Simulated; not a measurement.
## NaNiO2: exchange against strain, a fit and a prediction

How does one exchange coupling of NaNiO2 follow strain? One row of the series is withheld as a test of the fit.

Calculated with an electronic-structure code; PBEsol with U = 6 eV on Ni d; plane-wave spin-polarised DFT, collinear, PAW, exchange couplings from one run's states; PAW set soft_1.

## Step 1: The structure

Symmetry: R-3m, No. 166, trigonal system. The conventional cell has a = 2.945 Å, b = 2.945 Å, c = 15.519 Å, α = 90.00°, β = 90.00°, γ = 120.00°. Nearest to Na lie 6 O at 2.33 Å. Nearest to Ni lie 6 O at 1.97 Å. O has 3 Ni at 1.97 Å and 3 Na at 2.33 Å nearest. Farther neighbours and most contacts between anions are not listed.

## Step 2: The reference run

input.yaml reads:

```yaml
crystal:
  lattice:
    - [1.4725919176, 0.85020134, 5.1728483878]
    - [-1.4725919176, 0.85020134, 5.1728483878]
    - [0.0, -1.70040268, 5.1728483878]
  atoms:
    - { symbol: Na, position: [0.5, 0.5, 0.5] }
    - { symbol: Ni, position: [0.0, 0.0, 0.0], spin: 1.2 }
    - { symbol: O, position: [0.26896567, 0.26896567, 0.26896567] }
    - { symbol: O, position: [0.73103433, 0.73103433, 0.73103433] }
magnetization:
  spin_polarized: true
kpoints:
  mp_grid: { grid: [10, 10, 10] }
  band_path:
    path:
      - [0.0, 0.0, 0.0]
      - [0.5, 0.5, 0.5]
      - [0.8153242001, 0.1846757999, 0.5]
      - [0.5, -0.1846757999, 0.1846757999]
      - [0.5, 0.0, 0.0]
      - [0.0, 0.0, 0.0]
      - [0.3423379, -0.3423379, 0.0]
    npoints: 11
hamiltonian:
  xc: pbesol
  hubbard:
    sites: [{ species: Ni, l: d, u_eff: 6.0, starting_ns: occupation_matrices }]
    projectors: ortho-atomic
  pseudopotentials: { kind: paw, paw: { folder: soft_1 }, xc_functional: pbe }
scf:
  occupations: { method: fermi_dirac, width: 0.05 }
  lower_state_search: "off"
output:
  write_bands: true
  eigenstates:
    nscf_kmesh: { grid: [10, 10, 10] }
    top_band: c40
    exchange_couplings: { magnetic: [{ species: Ni }] }
checkpoint:
  read: ground.run
```

The run is started by

```console
dft run input.yaml --threads 4 --pin off --max-ram 8192MiB --backend cpu --events-out ev --progress --plain --runs-dir out
```

Numbers of over 12 decimals in the logs are rounded to 6 here.

The log of the run:

```text
Warning: checkpoint.read: basis.fft_grid_basis: the saved state records [[1, -1, 0], [0, 1, 0], [0, -1, 1]]; without it this run's FFT boxes would lie on [[1, 0, -1], [0, 1, -1], [0, 0, 1]]; this run lays them on the saved basis, on which the saved density and orbitals are stored
[...]
k-point 0 ↑: bands = [... 16 lower, 7.9070, 8.0479, 8.0479, 9.8418, 9.8418, 13.4816, 17.3842, 19.5689, ... 1 higher]
  k-point 1 ↑: bands = [... 16 lower, 7.7215, 7.9965, 8.0132, 9.4798, 9.7807, 13.9746, 17.8008, 19.7142, ... 1 higher]
  k-point 2 ↑: bands = [... 16 lower, 7.2938, 7.8235, 8.0592, 8.7151, 9.6881, 15.0991, 18.6247, 20.1193, ... 1 higher]
  k-point 115 ↓: bands = [... 16 lower, 7.4929, 7.7034, 7.7034, 12.4086, 12.4086, 15.5060, 16.1825, 19.1111, ... 1 higher]
Occupation matrices written to <dir>
[key lines of the parts left out:]
SCF converged after 16 iterations
Magnetization: 1.0000 μB (20.0000 up, 19.0000 down)
Free energy (F): -8399.716269 eV
Fermi energy:    9.200232 eV
```

It took 1.7 min on 4 threads of Intel Xeon Platinum 8488C (Sapphire Rapids), shared host; peak memory 1.4 GiB; 6.7 min of CPU time.

The state is ferromagnetic, the couplings are taken by the formula for constrained moments, and E = −Σ J_ij e_i·e_j over ordered pairs of unit vectors. The series follows the Ni–Ni pairs at 2.95 Å that are the strongest in this run. The other runs scale the cell and the atoms with it by 1 + ε, without relaxing, and converge the same order anew.

## Step 3: The series

| strain ε (%) | J (meV) | mean-field temperature (K) | largest moment (μB) | cheapest rotation on the mesh | gap |
| --- | --- | --- | --- | --- | --- |
| -4 | 4.078 | 406 | 1.08 | not negative | none |
| -2 | ? | ? | ? | ? | ? |
| -1 | 4.316 | 410 | 1.19 | not negative | none |
| 0 | 4.383 | 412 | 1.23 | not negative | none |
| +1 | 4.451 | 414 | 1.26 | not negative | none |
| +2 | 4.528 | 417 | 1.30 | not negative | none |
| +4 | 4.684 | 421 | 1.37 | not negative | none |

The cheapest rotation is the lowest energy of a small turn of the moments; a negative one marks a state that is not the lowest by its couplings. Wanted: J at strain ε = -2 %.

## Step 4: The fit

J is a net of several terms, and no law is assured; as a first guess try a power of the distance, |J| ∝ d^(−n), a straight line of ln|J| against ln(1 + ε): ln|J| = a + b ln(1 + ε), with n = −b.

| x = ln(1 + ε) | y = ln\|J\| | x − x̄ | y − ȳ | fit |
| --- | --- | --- | --- | --- |
| -0.04082 | 1.406 | -0.0438 | -0.0766 | 1.407 |
| -0.01005 | 1.462 | -0.0131 | -0.0199 | 1.460 |
| 0 | 1.478 | -0.00302 | -0.00447 | 1.477 |
| 0.009950 | 1.493 | 0.00693 | 0.0109 | 1.494 |
| 0.01980 | 1.510 | 0.0168 | 0.0281 | 1.511 |
| 0.03922 | 1.544 | 0.0362 | 0.0619 | 1.544 |

With x̄ = 0.003017 and ȳ = 1.482, least squares gives b = Σ(x − x̄)(y − ȳ)/Σ(x − x̄)² = 1.716 and a = ȳ − b x̄ = 1.477. At x = -0.02020 the line gives y = 1.442, so J = 4.23 meV.

## Step 5: Summary of results

| Property | Result |
| --- | --- |
| J predicted by the fit | 4.23 meV |
| J of the withheld run | 4.24 meV |
| mean-field temperature of the withheld run | 408 K |
| largest moment of the withheld run | 1.15 μB |
| its cheapest rotation and gap | not negative, none |

What this shows: The fit predicts 4.23 meV, and the withheld run gave 4.24 meV: a miss of under 1 %. The line holds the rows used within 1 % of J. The mean exponent is n = -1.7; between neighbouring rows it runs from -1.8 to -1.5. This coupling grows as the lattice expands, against what falling overlap alone would give. At -4 another pair is stronger than the one followed.

To bear in mind: Computed site moments are counted inside spheres whose size follows the cell. Atoms were strained with the cell and not relaxed. Temperatures are mean-field values for classical spins, which lie above the model's own transition. Against total energies, these couplings put the other orders at 8.4 meV («antiferro q=(1/2,1/2,1/2) +−», self-consistent 9.1), 35 meV («antiferro q=(0,1/2,1/2) +−», self-consistent 45) and 41 meV («antiferro q=(0,0,1/2) +−», self-consistent 48) a magnetic atom above «ferro +» (free energies at a smearing of 0.05 eV; pairs out to 11.6 Å, the last 1 Å of which moves the sums by up to 0.25 meV; q in fractions of the reciprocal vectors of the smallest cell). The cell is a computed entry of a database, at its computed volume; whether it is the phase that this substance takes at low temperature was not checked, so the results belong to this structure alone. The program's own search for lower states was off in the run that this rests on. This state has no gap, for one spin at least. Whether the real crystal is a metal was not checked: correlation or a distortion that this level or cell lacks can open a gap in such compounds, and a U can create order in a metal.

[Logs and program files are shortened in this print: banners, set-up blocks, solver, clock and traceback lines can be left out without a mark of their own.]

[Logs are printed without paths, hosts, clocks, repeated set-up lines and the standing remarks that a program may print on its own settings, such as how far it seeks lower states.]

[Hosts, paths, dates, database ids (printed as entryN), source tags and the programs' standing remarks are cut or masked in the printed files.]

[Where a cell is said to come from a database of computed structures, the database is the Materials Project.]
